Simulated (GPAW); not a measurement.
Records of electronic-structure calculations.

```
! title: Mn K-edge XANES of KMnF3 (Pm-3m)
! method: X-ray absorption from dipole matrix elements to empty bands, plane-wave PAW LDA+U (and 1 further level or step)
! program: GPAW 26.7.0
! settings of one run: Hubbard u Mn: 4 eV, absorber element Mn, edge K, core hole FCH, cutoff 500 eV, 4×4×4 k-mesh, smearing width 0.02 eV, collinear spin, charge keyword 0 e, hole distance 5.925 Å, k mesh spectrum 4×4×4, empty bands 100, core width tabulated 1.16 eV, starting moments 4 -4 0 0 0 0 0 0 0 0 μB
! cost: 5 runs, 3.4 min in all on 4 MPI ranks of Intel Xeon Platinum 8488C (Sapphire Rapids), shared host (the runs of this entry)
! notes: The holes are only 5.9 Å apart, so the shape is probably not converged with cell size; no larger cell was run here. The mesh is coarse (0.32 Å⁻¹ between points), so small maxima may be mesh ripples. The structure is a published determination, not relaxed.
! absorber and edge: Mn K, atom 1 of the ground-state input (counted from 1)
! surroundings: 6 F at 2.09 Å (octahedral, site symmetry m-3m)
! highest intensity below 24 eV: 12.3 eV above the zero, height 3.02
! photon energy of the zero (spin-polarised hole, raw): 6520.2 eV (LDA puts this hole about 15 eV below PBE, itself good to a few eV)
CELL_PARAMETERS angstrom
4.18930 4.18930 0.00000
0.00000 4.18930 4.18930
4.18930 0.00000 4.18930
ATOMIC_POSITIONS crystal
Mn 0.00000 0.00000 0.00000
Mn 0.50000 0.50000 0.50000
K 0.25000 0.25000 0.25000
K 0.75000 0.75000 0.75000
F 0.75000 0.25000 0.25000
F 0.25000 0.75000 0.75000
F 0.25000 0.25000 0.75000
F 0.75000 0.75000 0.25000
F 0.25000 0.75000 0.25000
F 0.75000 0.25000 0.75000
```

[Logs are printed without paths, hosts, clocks, repeated set-up lines and the standing remarks that a program may print on its own settings, such as how far it seeks lower states.]

[Hosts, paths, dates, database ids (printed as entryN), source tags and the programs' standing remarks are cut or masked in the printed files.]

[Lists of maxima count a maximum above −3 eV only where it reaches 4 % of the highest in the window and stands out from its surroundings by 2 % of it (1.5 % where it reaches 55 %); shoulders and weaker maxima are passed over, and of the rest the first, up to two pre-edge ones and the few strongest are named.]
